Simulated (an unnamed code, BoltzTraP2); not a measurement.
**Strain and the band edges of KI**

What does a small strain do to the gap and valleys of KI? The cell was relaxed beforehand at this level; its volume lies 11.4 % under that of the starting entry.

Program: the unnamed code. Level of theory: DFT LDA, scalar-relativistic, plane waves, PAW. Results are calculated unless marked as measured.

### 1. The starting structure

The structure is cubic, space group Pm-3m (No. 221). The conventional cell has a = 4.121 Å, b = 4.121 Å, c = 4.121 Å, α = 90.00°, β = 90.00°, γ = 90.00°. Nearest to K lie 8 I at 3.57 Å. Nearest to I lie 8 K at 3.57 Å. Farther neighbours and most contacts between anions are not listed.

Structure file:

```cif
data_structure
_symmetry_space_group_name_H-M 'Pm-3m'
_symmetry_Int_Tables_number 221
_cell_length_a 4.1212
_cell_length_b 4.1212
_cell_length_c 4.1212
_cell_angle_alpha 90.000
_cell_angle_beta 90.000
_cell_angle_gamma 90.000
_cell_volume 70.00
loop_
_atom_site_label
_atom_site_type_symbol
_atom_site_symmetry_multiplicity
_atom_site_Wyckoff_symbol
_atom_site_fract_x
_atom_site_fract_y
_atom_site_fract_z
_atom_site_occupancy
K1 K 1 a 0.00000 0.00000 0.00000 1
I1 I 1 b 0.50000 0.50000 0.50000 1
```

### 2. Tighter thresholds

The runs that follow take small differences, which need a base closer to rest than an ordinary relaxation gives.

input.yaml

```yaml
crystal:
  lattice:
    - [4.1212133185, 0.0, 0.0]
    - [0.0, 4.1212133185, 0.0]
    - [0.0, 0.0, 4.1212133185]
  atoms:
    - { symbol: K, position: [0.0, 0.0, 0.0] }
    - { symbol: I, position: [0.5, 0.5, 0.5] }
kpoints:
  mp_grid: { grid: [6, 6, 6] }
hamiltonian:
  xc: lda
scf:
  occupations: { method: fixed }
output:
  forces: true
  stress: true
  eigenvalues: true
relax:
  adjacent_minimum: "off"
  f_tol: 0.001
  max_steps: 60
  cell: { stress_tol: 0.01 }
```

On the command line:

```bash
$ dft run input.yaml --threads 2 --pin off --max-ram 5120MiB --backend cpu --events-out ev --progress --plain --runs-dir out
```

Numbers of over 12 decimals in the logs are rounded to 6 here.

What it wrote:

```text
Engine: dft, aarch64-unknown-linux-gnu
Pseudopotentials: kind: paw
Pseudopotential: K, paw, valence charge 9, recommended cutoff 420 eV (normal), K.paw
Pseudopotential: I, paw, valence charge 17, recommended cutoff 420 eV (normal), I.paw
Functional definition: SPW92
  exchange = slater_x
  correlation = pw_c
Crystal: 2 atoms, lattice volume = 69.996 Å³
Basis set: ecut = 420 eV, 1357 PW (Γ)
[...]
--- Relaxed structure (1 steps of the walk, 1 accepted, 1 SCFs on fresh bases) ---
  F+E_penalty+E_count = -8855.03114584 eV   max|allowed force component| = 2.587e-29 eV/Å   (the final SCF, on the basis selected at the relaxed cell)
  cell:  # Å, volume = 69.9963 Å³
    - [4.1212133185, 0.0, 0.0]
    - [0.0, 4.1212133185, 0.0]
    - [0.0, 0.0, 4.1212133185]
  atoms:
    - { symbol: K, position: [0.0, 0.0, 0.0] }
    - { symbol: I, position: [0.5, 0.5, 0.5] }
[key lines of the parts left out:]
SCF converged after 5 iterations
Free energy (F): -8855.031146 eV
Fermi energy:    4.847615 eV
P = ⅓ Tr σ = -0.0046 GPa (-0.046 kbar)
```

It took 2 s on 2 threads of Arm Neoverse V2, shared host; peak memory 0.31 GiB.

Little changed from the start: no atom moved by 0.005 Å and no cell edge by 0.1 %.

This step gave:

| Quantity | Value |
| --- | --- |
| free energy | -8855.0311 eV |
| pressure | -0.004570 GPa |
| energy per atom | -4427.5156 eV |
| volume per atom | 35.00 Å³ |
| VBM k | 0, -0.5, -0.5 |
| CBM k | 0, 0, 0 |
| gap on the ground-state mesh | 3.322 eV |
| direct gap on the ground-state mesh | 3.530 eV |

### 3. Effective masses

The curvature is taken from levels at small steps around each extremum, in 13 directions and at two step lengths.

input.yaml, the sections that differ from step 2:

```yaml
scf:
  occupations: { method: gaussian, width: 0.01 }
  n_extra_bands: 8
output:
  eigenvalues: true
  eigenstates:
    kpoints:
      - [0.0, 0.0, 0.0]
      - [0.005247292, 0.0, 0.0]
      - [0.0, 0.005247292, 0.0]
      - [0.0, 0.0, 0.005247292]
      - [0.003710396, 0.003710396, 0.0]
      - [0.003710396, -0.003710396, 0.0]
      - [0.003710396, 0.0, 0.003710396]
      - [0.003710396, 0.0, -0.003710396]
      [... 151 more points cut here ...]
checkpoint:
  read: start.run
  write: ck
  compress: false
  write_wavefunctions: false
  write_every: 100000
# crystal, kpoints, hamiltonian: as in step 2
# relax: removed
```

What it wrote:

```text
[...]
Crystal: 2 atoms, lattice volume = 69.996 Å³
Basis set: ecut = 420 eV, 1357 PW (Γ)
Bands: 21, of which v1, the nominal top of the filled ones, is band 13 counted from 1 (12 counted from 0)
Symmetry: 48 space group operations
[...]
k-points: 20 of 216
[...]
--- Band table (eV; the first three rows and the last of 20) ---
  k-point 0: bands = [... 9 lower, -6.7736, 4.4074, 4.4074, 4.4074, 8.1693, 9.1294, 9.1294, 13.2060, ... 4 higher]
  k-point 1: bands = [... 9 lower, -6.6263, 3.5872, 4.4208, 4.4208, 8.7791, 9.3440, 10.0038, 13.1128, ... 4 higher]
  k-point 2: bands = [... 9 lower, -6.3663, 2.4659, 4.4467, 4.4467, 9.7451, 9.9640, 11.6615, 12.7590, ... 4 higher]
  k-point 19: bands = [... 9 lower, -6.0543, 2.7567, 2.7567, 2.7567, 10.3393, 10.3393, 10.3393, 13.9298, ... 4 higher]
[key lines of the parts left out:]
SCF converged after 3 iterations
Free energy (F): -8855.031146 eV
Fermi energy:    6.508482 eV
```

Wall time 4.8 s (2 threads); peak memory 0.35 GiB.

Numbers from this step:

```yaml
gap: 3.322 eV
least_direct_gap_at_the_extrema: 3.53 eV
```

Principal masses from central differences at 0.008 and 0.03 1/Å; none where several bands meet, where no mass tensor could be fitted or where the gap at the point is too small for a parabola. Band extrema:

```csv
band,point,k1,k2,k3,valleys in the zone,degeneracy,E - E_VBM (eV),direct gap there (eV),m1 (m_e),m2 (m_e),m3 (m_e),DOS mass of one valley (m_e),conductivity mass (m_e),non-parabolicity (1/eV)
conduction,Γ,0,0,0,1,1,3.322,3.762,0.261,0.261,0.261,0.261,0.261,-
conduction,M,0,-0.5,-0.5,3,1,3.53,3.53,0.405,0.405,0.647,0.474,0.463,-
valence,M,0,-0.5,-0.5,3,1,0,3.53,0.286,2.04,2.04,1.06,0.669,-
```

The refined gap is 3.322 eV, within a few meV of the value on the ground-state mesh. Spin–orbit coupling is left out, and with these heavy atoms it can move the edges and change the masses.

### 4. Strained cell: uniform, +0.5 %

Uniform scaling of the cell gives the volume potentials and the stiffness against it.

The cell differs from the one that the last finished run ended in (a 4.121 → 4.142 Å, b 4.121 → 4.142 Å, c 4.121 → 4.142 Å).

input.yaml

```yaml
crystal:
  lattice:
    - [4.1418193851, 0.0, 0.0]
    - [0.0, 4.1418193851, 0.0]
    - [0.0, 0.0, 4.1418193851]
  atoms:
    - { symbol: K, position: [0.0, 0.0, 0.0] }
    - { symbol: I, position: [0.5, 0.5, 0.5] }
kpoints:
  mp_grid: { grid: [4, 4, 4] }
hamiltonian:
  xc: lda
scf:
  occupations: { method: gaussian, width: 0.01 }
  n_extra_bands: 6
output:
  forces: true
  stress: true
  eigenvalues: true
  eigenstates:
    kpoints:
      - [0.0, 0.0, 0.0]
      - [0.0, 0.5, 0.5]
      - [0.5, 0.0, 0.5]
      - [0.5, 0.5, 0.0]
      - [0.0, 0.5, 0.5]
      - [0.5, 0.0, 0.5]
      - [0.5, 0.5, 0.0]
  write_potential: true
  volumetric_format: npy
```

What it wrote:

```text
[...]
Crystal: 2 atoms, lattice volume = 71.052 Å³
Basis set: ecut = 420 eV, 1357 PW (Γ)
Bands: 19, of which v1, the nominal top of the filled ones, is band 13 counted from 1 (12 counted from 0)
Symmetry: 48 space group operations
[...]
k-points: 10 of 64
[...]
k-point 0: bands = [... 9 lower, -6.8779, 4.2622, 4.2622, 4.2622, 7.9615, 9.0057, 9.0057, 13.0283, ... 2 higher]
  k-point 1: bands = [... 9 lower, -6.6170, 2.8614, 4.2903, 4.2903, 9.0413, 9.4790, 10.6932, 12.9015, ... 2 higher]
  k-point 2: bands = [... 9 lower, -6.3808, 1.9217, 4.3174, 4.3174, 10.1973, 10.4868, 11.5661, 11.9922, ... 2 higher]
  k-point 9: bands = [... 9 lower, -6.1858, 2.6542, 2.6542, 2.6542, 10.1684, 10.1684, 10.1684, 13.7106, ... 2 higher]
[key lines of the parts left out:]
SCF converged after 6 iterations
Free energy (F): -8855.016130 eV
Fermi energy:    6.327807 eV
P = ⅓ Tr σ = -0.1762 GPa (-1.762 kbar)
```

The job ended after 0.96 s (2 threads; peak memory 0.28 GiB).

A gap read on the k-mesh alone can miss the band edges.

From the run's Fermi level; bands 1 to 13 are filled. Levels at the listed points:

```csv
k1,k2,k3,band 11 (eV),band 12 (eV),band 13 (eV),band 14 (eV),band 15 (eV),band 16 (eV)
0,0,0,-2.066,-2.066,-2.066,1.634,2.678,2.678
0,0.5,0.5,-3.667,-3.667,-1.634,1.906,3.877,4.948
0.5,0,0.5,-3.667,-3.667,-1.634,1.906,3.877,4.948
0.5,0.5,0,-3.667,-3.667,-1.634,1.906,3.877,4.948
0,0.5,0.5,-3.667,-3.667,-1.634,1.906,3.877,4.948
0.5,0,0.5,-3.667,-3.667,-1.634,1.906,3.877,4.948
0.5,0.5,0,-3.667,-3.667,-1.634,1.906,3.877,4.948
```

The pressure is -0.18 GPa.

### 5. Strained cell: uniform, -0.5 %

The same strain reversed: the difference of the two runs gives the linear term.

The cell differs from the one that the last finished run ended in (a 4.142 → 4.101 Å, b 4.142 → 4.101 Å, c 4.142 → 4.101 Å).

Edit input.yaml of step 4 so:

```diff
@@ -2,5 +2,5 @@
   lattice:
-    - [4.1418193851, 0.0, 0.0]
-    - [0.0, 4.1418193851, 0.0]
-    - [0.0, 0.0, 4.1418193851]
+    - [4.1006072519, 0.0, 0.0]
+    - [0.0, 4.1006072519, 0.0]
+    - [0.0, 0.0, 4.1006072519]
   atoms:
```

What it wrote:

```text
[...]
Crystal: 2 atoms, lattice volume = 68.952 Å³
Basis set: ecut = 420 eV, 1357 PW (Γ)
Bands: 19, of which v1, the nominal top of the filled ones, is band 13 counted from 1 (12 counted from 0)
Symmetry: 48 space group operations
[...]
k-points: 10 of 64
[...]
k-point 0: bands = [... 9 lower, -6.6429, 4.5754, 4.5754, 4.5754, 8.3871, 9.2567, 9.2567, 13.3818, ... 2 higher]
  k-point 1: bands = [... 9 lower, -6.3435, 3.1089, 4.6001, 4.6001, 9.4512, 9.7397, 11.0641, 13.2584, ... 2 higher]
  k-point 2: bands = [... 9 lower, -6.0806, 2.1269, 4.6232, 4.6232, 10.6200, 10.7703, 11.8660, 12.4754, ... 2 higher]
  k-point 9: bands = [... 9 lower, -5.8929, 2.8774, 2.8774, 2.8774, 10.5166, 10.5166, 10.5166, 14.1519, ... 2 higher]
[key lines of the parts left out:]
SCF converged after 6 iterations
Free energy (F): -8855.014736 eV
Fermi energy:    6.706482 eV
P = ⅓ Tr σ = 0.4069 GPa (4.069 kbar)
```

It took 0.97 s on 2 threads; peak memory 0.28 GiB.

From the run's Fermi level; bands 1 to 13 are filled. Levels at the listed points:

```csv
k1,k2,k3,band 11 (eV),band 12 (eV),band 13 (eV),band 14 (eV),band 15 (eV),band 16 (eV)
0,0,0,-2.131,-2.131,-2.131,1.681,2.55,2.55
0,0.5,0.5,-3.801,-3.801,-1.681,1.818,3.834,4.876
0.5,0,0.5,-3.801,-3.801,-1.681,1.818,3.834,4.876
0.5,0.5,0,-3.801,-3.801,-1.681,1.818,3.834,4.876
0,0.5,0.5,-3.801,-3.801,-1.681,1.818,3.834,4.876
0.5,0,0.5,-3.801,-3.801,-1.681,1.818,3.834,4.876
0.5,0.5,0,-3.801,-3.801,-1.681,1.818,3.834,4.876
```

The pressure is 0.41 GPa.

The run ends at a pressure of 0.41 GPa.

### 6. Strained cell: along z, +0.5 %

A stretch along z lowers the symmetry: it can split degenerate edges and shift valleys on the z axis against those on x and y.

The cell differs from the one that the last finished run ended in (a 4.101 → 4.121 Å, b 4.101 → 4.121 Å, c 4.101 → 4.142 Å).

Edit input.yaml of step 5 so:

```diff
@@ -2,5 +2,5 @@
   lattice:
-    - [4.1006072519, 0.0, 0.0]
-    - [0.0, 4.1006072519, 0.0]
-    - [0.0, 0.0, 4.1006072519]
+    - [4.1212133185, 0.0, 0.0]
+    - [0.0, 4.1212133185, 0.0]
+    - [0.0, 0.0, 4.1418193851]
   atoms:
```

What it wrote:

```text
[...]
Crystal: 2 atoms, lattice volume = 70.346 Å³
Basis set: ecut = 420 eV, 1357 PW (Γ)
Bands: 19, of which v1, the nominal top of the filled ones, is band 13 counted from 1 (12 counted from 0)
Symmetry: 16 space group operations
[...]
k-points: 18 of 64
[...]
k-point 0: bands = [... 9 lower, -6.8006, 4.3388, 4.3783, 4.3783, 8.1005, 9.0774, 9.1002, 13.1329, ... 2 higher]
  k-point 1: bands = [... 9 lower, -6.5292, 2.9345, 4.4027, 4.4027, 9.1876, 9.5727, 10.7785, 13.0241, ... 2 higher]
  k-point 2: bands = [... 9 lower, -6.2864, 1.9920, 4.4259, 4.4259, 10.3396, 10.5760, 11.6675, 12.1412, ... 2 higher]
  k-point 17: bands = [... 9 lower, -6.0896, 2.7224, 2.7224, 2.7382, 10.2741, 10.2873, 10.2873, 13.8378, ... 2 higher]
[key lines of the parts left out:]
SCF converged after 6 iterations
Free energy (F): -8855.016361 eV
Fermi energy:    6.456856 eV
P = ⅓ Tr σ = 0.0085 GPa (0.085 kbar)
```

It took 1.3 s on 2 threads; peak memory 0.3 GiB.

From the run's Fermi level; bands 1 to 13 are filled. Levels at the listed points:

```csv
k1,k2,k3,band 11 (eV),band 12 (eV),band 13 (eV),band 14 (eV),band 15 (eV),band 16 (eV)
0,0,0,-2.118,-2.079,-2.079,1.644,2.62,2.643
0,0.5,0.5,-3.726,-3.706,-1.644,1.869,3.872,4.931
0.5,0,0.5,-3.726,-3.706,-1.644,1.869,3.872,4.931
0.5,0.5,0,-3.715,-3.715,-1.674,1.88,3.831,4.889
0,0.5,0.5,-3.726,-3.706,-1.644,1.869,3.872,4.931
0.5,0,0.5,-3.726,-3.706,-1.644,1.869,3.872,4.931
0.5,0.5,0,-3.715,-3.715,-1.674,1.88,3.831,4.889
```

At this level the gap is 3.29 eV on the k-mesh of the self-consistent run, which can miss the band edges.

### 7. Strained cell: along z, -0.5 %

The same strain reversed: the difference of the two runs gives the linear term.

The cell differs from the one that the last finished run ended in (c 4.142 → 4.101 Å).

Edit input.yaml of step 6 so:

```diff
@@ -4,3 +4,3 @@
     - [0.0, 4.1212133185, 0.0]
-    - [0.0, 0.0, 4.1418193851]
+    - [0.0, 0.0, 4.1006072519]
   atoms:
```

What it wrote:

```text
[...]
Crystal: 2 atoms, lattice volume = 69.646 Å³
Basis set: ecut = 420 eV, 1357 PW (Γ)
Bands: 19, of which v1, the nominal top of the filled ones, is band 13 counted from 1 (12 counted from 0)
Symmetry: 16 space group operations
[...]
k-points: 18 of 64
[...]
k-point 0: bands = [... 9 lower, -6.7222, 4.4561, 4.4561, 4.4965, 8.2423, 9.1603, 9.1847, 13.2382, ... 2 higher]
  k-point 1: bands = [... 9 lower, -6.4346, 3.0335, 4.4847, 4.4847, 9.3018, 9.6440, 10.9750, 13.1330, ... 2 higher]
  k-point 2: bands = [... 9 lower, -6.1786, 2.0544, 4.5121, 4.5121, 10.4738, 10.6794, 11.7624, 12.3221, ... 2 higher]
  k-point 17: bands = [... 9 lower, -5.9919, 2.7912, 2.8075, 2.8075, 10.3943, 10.3943, 10.4082, 13.9938, ... 2 higher]
[key lines of the parts left out:]
SCF converged after 6 iterations
Free energy (F): -8855.015908 eV
Fermi energy:    6.588322 eV
P = ⅓ Tr σ = 0.2027 GPa (2.027 kbar)
```

Wall time 1.3 s (2 threads); peak memory 0.3 GiB; 2.4 s of CPU time.

From the run's Fermi level; bands 1 to 13 are filled. Levels at the listed points:

```csv
k1,k2,k3,band 11 (eV),band 12 (eV),band 13 (eV),band 14 (eV),band 15 (eV),band 16 (eV)
0,0,0,-2.132,-2.132,-2.092,1.654,2.572,2.596
0,0.5,0.5,-3.775,-3.755,-1.685,1.841,3.825,4.87
0.5,0,0.5,-3.775,-3.755,-1.685,1.841,3.825,4.87
0.5,0.5,0,-3.766,-3.766,-1.654,1.832,3.866,4.922
0,0.5,0.5,-3.775,-3.755,-1.685,1.841,3.825,4.87
0.5,0,0.5,-3.775,-3.755,-1.685,1.841,3.825,4.87
0.5,0.5,0,-3.766,-3.766,-1.654,1.832,3.866,4.922
```

The run ends at a pressure of 0.20 GPa.

(Part 1 of 2 ends here.)

[Launcher and loader lines and one remark on files are left out of these logs.]

[Logs are printed without paths, hosts, clocks, repeated set-up lines and the standing remarks that a program may print on its own settings, such as how far it seeks lower states.]

[Hosts, paths, dates, database ids (printed as entryN), source tags and the programs' standing remarks are cut or masked in the printed files.]
